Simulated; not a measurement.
# Angle-resolved view of monolayer VBrO, part 3 of 5

How far below the vacuum do the levels of monolayer VBrO lie, and where along the normal do they sit?

DFT, PBEsol+U, plane-wave PAW, default files, scalar-relativistic (the session's first sound run).

So far, ionisation potential, upper face (eV): step 3 (relaxation) 6.27.

**4. Bands by layer (continued)**

A(k,E), middle over k along the path and E. Zero: valence-band maximum.

Ten even steps from '0' (0.16 eV⁻¹) to '9' (6.30 eV⁻¹), each cell a mean:
```
554445655455555566654433445666
344554333211111112233333332223
222111101222222222111111111232
000000000011111112232222222210
000000000000000000001111110000
000000000000000000000000000000
000010000000000000111111100000
122211111112233333433323332211
322222122233322233333222333333
111112333322233310011111111111
333334433443322221100001122223
233334565322221222222222233322
642235666532110012212222467776
444554323343211111223345522234
134331111234322234568996211111
434532222235755556766555542234
675555544566797764442212456666
776545555444579975310000125777
433444444433334565421001233344
011222222222221113333333323210
000000011111100000232222231000
000000000000000000012333200000
```
Columns: k along the path (Å⁻¹) from 0 to 3.52 (not evenly spaced); rows upwards: E (eV) from -7.00 to 3.21.

Peaks of A(k,E) at the labelled points: for each region the eleven nearest the zero at most, each over 6 % of that point's highest, and the highest may be left out; weight and spread sum the levels within three half widths or 0.3 eV, so near peaks share levels. Peaks of the spectral function, the first 40 of 93 rows:

| point | weight on | E (eV) | A (1/eV) | weight near the peak | rms spread of levels (eV) |
| --- | --- | --- | --- | --- | --- |
| X | total | -4.49 | 7.424 | 10 | 0.285 |
| X | total | -4.25 | 7.601 | 10 | 0.285 |
| X | total | -2.67 | 9.948 | 8 | 0.142 |
| X | total | -1.67 | 4.127 | 2 | 0 |
| X | total | -0.69 | 6.961 | 4 | 0.01 |
| X | total | -0.01 | 3.922 | 2 | 0 |
| X | total | 2.27 | 3.911 | 2 | 0 |
| X | total | 2.93 | 4.884 | 6 | 0.231 |
| X | top | -5.27 | 0.418 | 0.265 | 0.247 |
| X | top | -4.31 | 2.057 | 1.768 | 0.158 |
| X | top | -2.63 | 2.341 | 1.842 | 0.119 |
| X | top | -1.67 | 0.748 | 0.317 | 0 |
| X | top | -0.67 | 1.994 | 1.159 | 0.008 |
| X | top | -0.01 | 1.313 | 0.709 | 0 |
| X | top | 2.27 | 0.421 | 0.214 | 0 |
| X | middle | -4.81 | 6.838 | 6.11 | 0.286 |
| X | middle | -4.11 | 4.246 | 2.654 | 0.146 |
| X | middle | -2.71 | 5.312 | 4.232 | 0.13 |
| X | middle | -1.67 | 2.577 | 1.339 | 0 |
| X | middle | -0.69 | 2.885 | 1.626 | 0.004 |
| X | middle | -0.01 | 1.275 | 0.575 | 0 |
| X | middle | 2.27 | 2.936 | 1.498 | 0 |
| X | middle | 2.93 | 3.93 | 4.626 | 0.235 |
| Γ | total | -6.03 | 2.262 | 2 | 0.224 |
| Γ | total | -5.39 | 3.337 | 4 | 0.284 |
| Γ | total | -4.93 | 4.49 | 5 | 0.306 |
| Γ | total | -4.59 | 4.351 | 5 | 0.309 |
| Γ | total | -4.17 | 2.776 | 3 | 0.211 |
| Γ | total | -2.41 | 7.697 | 9 | 0.275 |
| Γ | total | -1.25 | 11.98 | 10 | 0.214 |
| Γ | total | 2.87 | 4.854 | 6 | 0.332 |
| Γ | top | -4.97 | 0.306 | 0.242 | 0.237 |
| Γ | top | -2.69 | 1.775 | 1.374 | 0.158 |
| Γ | top | -2.03 | 1.219 | 0.979 | 0.28 |
| Γ | top | -1.27 | 4.499 | 3.677 | 0.183 |
| Γ | top | 2.85 | 0.495 | 0.614 | 0.345 |
| Γ | middle | -6.03 | 1.867 | 1.779 | 0.223 |
| Γ | middle | -5.41 | 3.099 | 3.651 | 0.287 |
| Γ | middle | -4.93 | 3.847 | 4.471 | 0.312 |
| Γ | middle | -4.59 | 3.817 | 4.303 | 0.301 |

The DOS has structure finer than the step of the table below, so its rows give means over 1 eV, whole bins alone (the curve runs from -20.6 to 2.93 eV). Peaks (eV: height): total -17.7: 5.95, -14.2: 6.43, -4.2: 6.21, -2.3: 9.73; Br 4p -2.3: 6.07, -0.9: 2.25; O 2p -5.6: 3.00, -4.5: 3.49, -2.6: 2.09, -0.3: 0.774; V 3d -1.7: 1.65, -0.9: 3.03, -0.3: 2.27, 1.8: 2.06; V 4s -18.5: 0.331, -14.3: 0.450, -5.6: 0.155, -4.1: 0.127.

* holds the states left over by the projection beside any projected weight of its own. DOS against E, zero at the valence-band maximum; means over each step; 7 of 8 lines; values in states/eV/cell:

| E (eV) | total | Br 4p | O 2p | V 3d | V 4s | V 4p* | Br 4s |
| --- | --- | --- | --- | --- | --- | --- | --- |
| -20 | 0 | 0 | 0 | 0 | 0 | 0 | 0 |
| -19 | 0.386 | 5.0e-4 | 0.00128 | 0.00713 | 0.0886 | 0.00352 | 3.6e-5 |
| -18 | 3.22 | 0.00311 | 0.0124 | 0.176 | 0.205 | 0.0360 | 0.00104 |
| -17 | 0.391 | 1.7e-4 | 8.1e-4 | 0.0348 | 0.00166 | 0.00243 | 4.6e-5 |
| -16 | 0 | 0 | 0 | 0 | 0 | 0 | 0 |
| -15 | 0.0810 | 2.3e-4 | 2.0e-4 | 9.0e-4 | 0.00831 | 1.6e-4 | 0.0705 |
| -14 | 3.92 | 0.0216 | 0.00578 | 0.0903 | 0.180 | 0.00634 | 3.59 |
| -13 | 0.00157 | 0 | 0 | 5.0e-5 | 3.6e-6 | 2.2e-6 | 0.00151 |
| -12 | 0 | 0 | 0 | 0 | 0 | 0 | 0 |
| -11 | 0 | 0 | 0 | 0 | 0 | 0 | 0 |
| -10 | 0 | 0 | 0 | 0 | 0 | 0 | 0 |
| -9 | 0 | 0 | 0 | 0 | 0 | 0 | 0 |
| -8 | 0 | 0 | 0 | 0 | 0 | 0 | 0 |
| -7 | 0.197 | 0.00488 | 0.124 | 0.0520 | 0.0132 | 0.00181 | 2.5e-4 |
| -6 | 2.01 | 0.0680 | 1.37 | 0.436 | 0.0935 | 0.0270 | 0.00953 |
| -5 | 3.43 | 0.241 | 2.30 | 0.721 | 0.0783 | 0.0524 | 0.0144 |
| -4 | 5.12 | 1.38 | 2.57 | 0.963 | 0.102 | 0.0634 | 0.0226 |
| -3 | 4.76 | 2.27 | 1.63 | 0.677 | 0.0738 | 0.0548 | 0.0301 |
| -2 | 7.06 | 4.49 | 1.30 | 1.11 | 0.0476 | 0.0677 | 0.0353 |
| -1 | 3.64 | 1.79 | 0.318 | 1.48 | 0.0118 | 0.0297 | 0.00358 |
| 0 | 1.78 | 0.472 | 0.348 | 0.927 | 0.0117 | 0.0150 | 0.00154 |
| 1 | 0.214 | 0.00411 | 0.00646 | 0.198 | 4.5e-4 | 0.00318 | 1.4e-4 |
| 2 | 1.69 | 0.0853 | 0.0837 | 1.46 | 0.0106 | 0.0257 | 5.7e-4 |

Sums over each group's atoms; a table of it gives point samples, which can step over narrow peaks. Table of DOS of the group by E, zero at the valence-band maximum; 7 of 12 lines; values in states/eV:

| E (eV) | layer 1: Br 4p | other layers: Br 4p | layer 3: O 2p | inner group: O 2p | layer 2: V 3d | inner group: V 3d | layer 2: V 4s |
| --- | --- | --- | --- | --- | --- | --- | --- |
| -20 | 0 | 0 | 0 | 0 | 0 | 0 | 0 |
| -19 | 4.7e-5 | 4.7e-5 | 8.3e-5 | 8.3e-5 | 5.1e-4 | 5.1e-4 | 0.00877 |
| -18 | 0.00155 | 0.00155 | 0.00681 | 0.00681 | 0.0642 | 0.0642 | 0.114 |
| -17 | 0 | 0 | 0 | 0 | 3.1e-5 | 3.1e-5 | 6.7e-7 |
| -16 | 0 | 0 | 0 | 0 | 0 | 0 | 0 |
| -15 | 0 | 0 | 0 | 0 | 0 | 0 | 0 |
| -14 | 0.0185 | 0.0185 | 0.00429 | 0.00429 | 0.0791 | 0.0791 | 0.0974 |
| -13 | 0 | 0 | 0 | 0 | 0 | 0 | 0 |
| -12 | 0 | 0 | 0 | 0 | 0 | 0 | 0 |
| -11 | 0 | 0 | 0 | 0 | 0 | 0 | 0 |
| -10 | 0 | 0 | 0 | 0 | 0 | 0 | 0 |
| -9 | 0 | 0 | 0 | 0 | 0 | 0 | 0 |
| -8 | 0 | 0 | 0 | 0 | 0 | 0 | 0 |
| -7 | 6.1e-4 | 6.1e-4 | 0.0144 | 0.0144 | 0.00616 | 0.00616 | 0.00172 |
| -6 | 0.0366 | 0.0366 | 0.587 | 0.587 | 0.205 | 0.205 | 0.0489 |
| -5 | 0.0909 | 0.0909 | 1.16 | 1.16 | 0.339 | 0.339 | 0.0433 |
| -4 | 0.844 | 0.844 | 1.31 | 1.31 | 0.505 | 0.505 | 0.0588 |
| -3 | 0.906 | 0.906 | 0.758 | 0.758 | 0.293 | 0.293 | 0.0309 |
| -2 | 2.34 | 2.34 | 0.652 | 0.652 | 0.404 | 0.404 | 0.0140 |
| -1 | 0.986 | 0.986 | 0.132 | 0.132 | 0.841 | 0.841 | 0.00576 |
| 0 | 0.222 | 0.222 | 0.167 | 0.167 | 0.400 | 0.400 | 0.00546 |
| 1 | 0 | 0 | 9.5e-6 | 9.5e-6 | 2.4e-4 | 2.4e-4 | 0 |
| 2 | 0.0515 | 0.0515 | 0.0500 | 0.0500 | 0.832 | 0.832 | 0.00862 |

Simulated valence spectra by photon energy, shown to 13 eV, since a deeper line would dwarf them at some energies; the 100 % can be that line's tail at the edge; this run's widths, added to any smearing of the DOS itself: Gaussian 0.2 eV, Lorentzian 0.05 eV plus 0.03 an eV of depth. Table of intensity by binding energy, zero at the valence-band maximum; values in % of the maximum within 13 eV:

| binding energy (eV) | 21.2 eV | 60 eV | 1486.7 eV | 5950 eV |
| --- | --- | --- | --- | --- |
| -1 | 0.617 | 0.882 | 0.514 | 0.502 |
| 0 | 18.8 | 35.7 | 11.8 | 9.53 |
| 1 | 43.9 | 61.4 | 39.5 | 36.4 |
| 2 | 82.1 | 64.4 | 83.9 | 83.8 |
| 3 | 49.1 | 55.5 | 38.4 | 37.0 |
| 4 | 59.4 | 85.8 | 34.5 | 30.9 |
| 5 | 37.1 | 68.5 | 10.9 | 7.14 |
| 6 | 19.8 | 38.2 | 5.49 | 3.60 |
| 7 | 2.40 | 4.59 | 0.930 | 0.819 |
| 8 | 0.573 | 1.03 | 0.481 | 0.616 |
| 9 | 0.314 | 0.590 | 0.478 | 0.720 |
| 10 | 0.205 | 0.435 | 0.594 | 1.000 |
| 11 | 0.146 | 0.397 | 0.899 | 1.64 |
| 12 | - | 0.484 | 1.78 | 3.47 |

Maxima picked by a test of local sharpness, so broad peaks and shoulders can be missing; peaks within 0.45 eV of a curve's cut are left out. Valence peaks, by row:

| photon energy (eV) | binding energy (eV) | height (% of the maximum within 13 eV) | main shell | its share (%) |
| --- | --- | --- | --- | --- |
| 21.2 | 5.545 | 33.54 | O 2p | 77.05 |
| 21.2 | 4.195 | 63.62 | O 2p | 55.2 |
| 21.2 | 2.245 | 100 | Br 4p | 67.16 |
| 21.2 | 0.8445 | 54.23 | Br 4p | 45.54 |
| 21.2 | 0.2945 | 41.13 | V 3d | 47.49 |
| 60 | 17.69 | 25.23 | O 2s | 76.73 |
| 60 | 14.04 | 11.07 | Br 4s | 67.94 |
| 60 | 5.545 | 63.39 | O 2p | 67.62 |
| 60 | 4.345 | 100 | O 2p | 60.8 |
| 60 | 2.295 | 85.66 | V 3d | 47.1 |
| 60 | 1.695 | 63.98 | V 3d | 64.27 |
| 60 | 0.7945 | 96.12 | V 3d | 86.18 |
| 60 | 0.2945 | 82.15 | V 3d | 80.21 |
| 1487 | 17.74 | 41.59 | O 2s | 96.06 |
| 1487 | 14.09 | 78.42 | Br 4s | 97.28 |
| 1487 | 4.045 | 35.06 | Br 4p | 76.05 |
| 1487 | 2.245 | 100 | Br 4p | 91.66 |
| 1487 | 0.8945 | 42.88 | Br 4p | 81.67 |
| 1487 | 0.2945 | 25.18 | Br 4p | 70.23 |
| 5950 | 17.74 | 29.49 | O 2s | 92.95 |
| 5950 | 14.09 | 166 | Br 4s | 98.69 |
| 5950 | 4.045 | 31.2 | Br 4p | 88.85 |
| 5950 | 2.245 | 100 | Br 4p | 95.28 |
| 5950 | 0.8945 | 37.84 | Br 4p | 96.2 |
| 5950 | 0.2945 | 19.86 | Br 4p | 92.57 |

From the valence-band maximum. The planar mean, electrostatic potential by z:

| z (Å) | planar mean, electrostatic potential (eV) |
| --- | --- |
| 0.0 | 6.27 |
| 0.5 | 6.27 |
| 1.0 | 6.27 |
| 1.5 | 6.27 |
| 2.0 | 6.27 |
| 2.5 | 6.27 |
| 3.0 | 6.27 |
| 3.5 | 6.27 |
| 4.0 | 6.27 |
| 4.5 | 6.27 |
| 5.0 | 6.26 |
| 5.5 | 6.20 |
| 6.0 | 5.94 |
| 6.5 | 4.57 |
| 7.0 | -2.22 |
| 7.5 | -7.32 |
| 8.0 | -3.34 |
| 8.5 | 0.221 |
| 9.0 | -3.88 |
| 9.5 | -7.03 |
| 10.0 | -8.33 |
| 10.5 | -8.28 |
| 11.0 | -7.26 |
| 11.5 | -4.00 |
| 12.0 | 0.0788 |
| 12.5 | -2.95 |
| 13.0 | -7.36 |
| 13.5 | -2.67 |
| 14.0 | 4.43 |
| 14.5 | 5.90 |
| 15.0 | 6.20 |
| 15.5 | 6.25 |
| 16.0 | 6.27 |
| 16.5 | 6.27 |
| 17.0 | 6.27 |
| 17.5 | 6.27 |
| 18.0 | 6.27 |
| 18.5 | 6.27 |
| 19.0 | 6.27 |
| 19.5 | 6.27 |
| 20.0 | 6.27 |

The intensity has structure finer than the step of the table below, so its rows give means over 1 eV, whole bins alone (the curve runs from -20.6 to 1.43 eV). Peaks (eV: height): Br K-beta valence -2.2: 100.0; Br K-beta valence, E along x -3.0: 83.0; Br K-beta valence, E along y -1.8: 116; Br K-beta valence, E along z -2.4: 112; Br L3-N1 -14.1: 99.9.

Shapes are the site's partial DOS without matrix elements, which overweights lines from ligand s bands. The intensity by emission energy less the core level's binding energy, zero at the valence-band maximum; means over each step; 7 of 10 lines; values in % of the unpolarised maximum:

| emission energy less the core level's binding energy (eV) | Br K-beta valence | Br K-beta valence, E along x | Br K-beta valence, E along y | Br K-beta valence, E along z | Br L3-N1 | V L-alpha | O K |
| --- | --- | --- | --- | --- | --- | --- | --- |
| -20 | 0.786 | 0.787 | 0.760 | 0.810 | 1.83 | 0.424 | 0.0827 |
| -19 | 0.899 | 0.895 | 0.860 | 0.941 | 2.65 | 1.49 | 0.165 |
| -18 | 1.03 | 1.03 | 0.980 | 1.08 | 4.17 | 5.59 | 0.347 |
| -17 | 1.18 | 1.21 | 1.11 | 1.22 | 7.46 | 3.36 | 0.201 |
| -16 | 1.38 | 1.45 | 1.28 | 1.41 | 16.8 | 0.833 | 0.142 |
| -15 | 1.67 | 1.81 | 1.50 | 1.69 | 51.4 | 1.17 | 0.191 |
| -14 | 1.99 | 2.18 | 1.76 | 2.02 | 91.2 | 3.10 | 0.302 |
| -13 | 2.27 | 2.44 | 2.05 | 2.32 | 42.2 | 0.987 | 0.246 |
| -12 | 2.66 | 2.82 | 2.43 | 2.74 | 14.2 | 0.441 | 0.290 |
| -11 | 3.28 | 3.46 | 2.98 | 3.39 | 6.65 | 0.425 | 0.387 |
| -10 | 4.20 | 4.47 | 3.76 | 4.37 | 3.83 | 0.520 | 0.556 |
| -9 | 5.63 | 6.06 | 4.93 | 5.91 | 2.51 | 0.748 | 0.888 |
| -8 | 8.00 | 8.74 | 6.76 | 8.50 | 1.82 | 1.37 | 1.78 |
| -7 | 12.3 | 13.7 | 9.85 | 13.3 | 1.51 | 5.73 | 8.90 |
| -6 | 20.5 | 23.8 | 15.3 | 22.3 | 1.57 | 22.4 | 45.6 |
| -5 | 35.9 | 44.5 | 25.3 | 37.9 | 1.78 | 39.9 | 81.7 |
| -4 | 59.6 | 71.6 | 44.6 | 62.6 | 2.01 | 48.7 | 85.5 |
| -3 | 86.5 | 82.4 | 79.8 | 97.5 | 2.31 | 41.5 | 60.4 |
| -2 | 97.4 | 78.0 | 112 | 103 | 2.06 | 55.1 | 45.3 |
| -1 | 75.5 | 64.9 | 99.7 | 61.9 | 1.03 | 78.6 | 16.3 |
| 0 | 45.0 | 41.5 | 61.8 | 31.6 | 0.588 | 51.3 | 12.6 |

Sums over each group's atoms; left-over states aren't shared out by site. Site centres, by row:

| group | element | shell | occupied states | centre of occupied part (eV) | centre up to the window's top (eV) |
| --- | --- | --- | --- | --- | --- |
| layer 1 | Br | 4s | 1.89 | -13.75 | -13.7 |
| layer 1 | Br | 4p | 5.376 | -2.352 | -2.245 |
| layer 2 | V | 4s | 0.4575 | -10.77 | -10.45 |
| layer 2 | V | 3d | 3.341 | -3.19 | -1.282 |
| layer 3 | O | 2s | 1.753 | -17.58 | -17.13 |
| layer 3 | O | 2p | 4.995 | -3.906 | -3.782 |
| inner group | O | 2s | 1.753 | -17.58 | -17.13 |
| inner group | O | 2p | 4.995 | -3.906 | -3.782 |
| inner group | V | 4s | 0.4575 | -10.77 | -10.45 |
| inner group | V | 3d | 3.341 | -3.19 | -1.282 |
| other layers | Br | 4s | 1.89 | -13.75 | -13.7 |
| other layers | Br | 4p | 5.376 | -2.352 | -2.245 |

Recipe: projected DOS times atomic cross section and asymmetry factor (unpolarised light, 45° from the beam), occupied states only, Fermi edge at 300 K, a Lorentzian width of 0.05 eV growing by 0.03 eV per eV of binding energy, and a resolution of 0.2 eV. Each atom is damped by exp[−depth/(λ cos θ)], θ = 0° from the normal, λ from the universal curve. Curves are cut 10 eV under the photon energy, above any shell that the free atom's threshold puts out of reach, or at the lower edge of the window: 11.2 eV at 21.2 eV, 20.6 eV at 60 eV, 20.6 eV at 1486.7 eV and 20.6 eV at 5950 eV. A star in tables and legends marks shells that hold the states left over by the projection (0.6 % of the filled ones), a stand-in for orbitals that the files don't project on. Matrix elements of the solid and inelastic losses aren't modelled, nor non-dipole terms, which matter above 3 keV.

Share of each shell in the spectrum's area (%), by photon energy:

| shell | 21.2 eV | 60 eV | 1486.7 eV | 5950 eV |
| --- | --- | --- | --- | --- |
| Br 4s | 0.0 | 1.8 | 23.6 | 43.4 |
| Br 4p | 42.5 | 4.1 | 49.7 | 44.3 |
| V 4s | 0.0 | 0.2 | 1.1 | 1.6 |
| V 3d | 19.7 | 46.1 | 5.5 | 0.6 |
| O 2s | 0.0 | 6.1 | 16.1 | 9.5 |
| O 2p | 37.8 | 41.7 | 3.9 | 0.6 |

Regions along c: top from 11.7 to 17.0 Å, middle from 8.9 to 11.6 Å.

States with weight above 0.08 nearest the zero at X of the zone, within the window kept, -6.8 to 3.2 eV (levels that the program groups as degenerate share a row):

| E (eV) | weight, total | weight, top | weight, middle | spin |
| --- | --- | --- | --- | --- |
| -2.88 | 2.00 | 0.09 | 1.81 | up |
| -2.69 | 2.00 | 0.79 | 0.39 | up |
| -2.66 | 2.00 | 0.16 | 1.68 | down |
| -2.48 | 2.00 | 0.81 | 0.35 | down |
| -1.68 | 2.00 | 0.32 | 1.34 | up |
| -0.70 | 2.00 | 0.20 | 1.55 | up |
| -0.68 | 2.00 | 0.96 | 0.08 | down |
| 0.00 | 2.00 | 0.71 | 0.57 | up |
| 2.25 | 2.00 | 0.21 | 1.50 | up |
| 2.89 | 2.00 | 0.14 | 1.67 | up |

States with weight above 0.08 nearest the zero at Y of the zone, within the window kept, -6.8 to 3.2 eV (levels that the program groups as degenerate share a row):

| E (eV) | weight, total | weight, top | weight, middle | spin |
| --- | --- | --- | --- | --- |
| -3.04 | 2.00 | 0.90 | 0.19 | up |
| -2.91 | 2.00 | 0.90 | 0.18 | down |
| -2.19 | 2.00 | 0.74 | 0.50 | up |
| -1.87 | 2.00 | 0.69 | 0.60 | down |
| -1.36 | 2.00 | 0.67 | 0.63 | up |
| -1.12 | 2.00 | 0.24 | 1.48 | up |
| -0.94 | 2.00 | 0.90 | 0.19 | down |
| -0.20 | 2.00 | 0.25 | 1.48 | up |
| 1.91 | 2.00 | 0.21 | 1.51 | up |
| 2.98 | 2.00 | 0.23 | 1.47 | down |

States with weight above 0.08 nearest the zero at S of the zone, within the window kept, -6.8 to 3.2 eV (levels that the program groups as degenerate share a row):

| E (eV) | weight, total | weight, top | weight, middle | spin |
| --- | --- | --- | --- | --- |
| -3.29 | 2.00 | 0.18 | 1.63 | down |
| -2.50 | 2.00 | 0.77 | 0.43 | up |
| -2.27 | 2.00 | 0.80 | 0.38 | down |
| -2.10 | 2.00 | 0.81 | 0.38 | up |
| -2.03 | 2.00 | 0.89 | 0.21 | down |
| -0.92 | 2.00 | 0.20 | 1.54 | up |
| -0.08 | 2.00 | 0.16 | 1.66 | up |
| 1.43 | 2.00 | 0.21 | 1.50 | up |
| 2.64 | 2.00 | 0.26 | 1.41 | down |
| 3.21 | 2.00 | 0.25 | 1.44 | up |

The largest force component on a free atom is 0.051 eV/Å, a little over the usual target of 0.03 eV/Å.

The run (SCF, states at listed k-points, fields at the nuclei and DOS, PBEsol+U, spin-polarised, VBrO, 6 atoms, k-mesh 8×8×1, cutoff 420 eV) took 2.7 min on 4 threads of AMD EPYC 7R13 (Zen 3), shared host.

(Part 3 of 5 ends here.)

[Logs are printed without paths, hosts, clocks, repeated set-up lines and the standing remarks that a program may print on its own settings, such as how far it seeks lower states.]

[Hosts, paths, dates, database ids (printed as entryN), source tags and the programs' standing remarks are cut or masked in the printed files.]

[Maps of the electrostatic potential energy from the program leave out the sawtooth potential of an applied field or a dipole correction, so their vacuum need not be flat; work functions include it.]
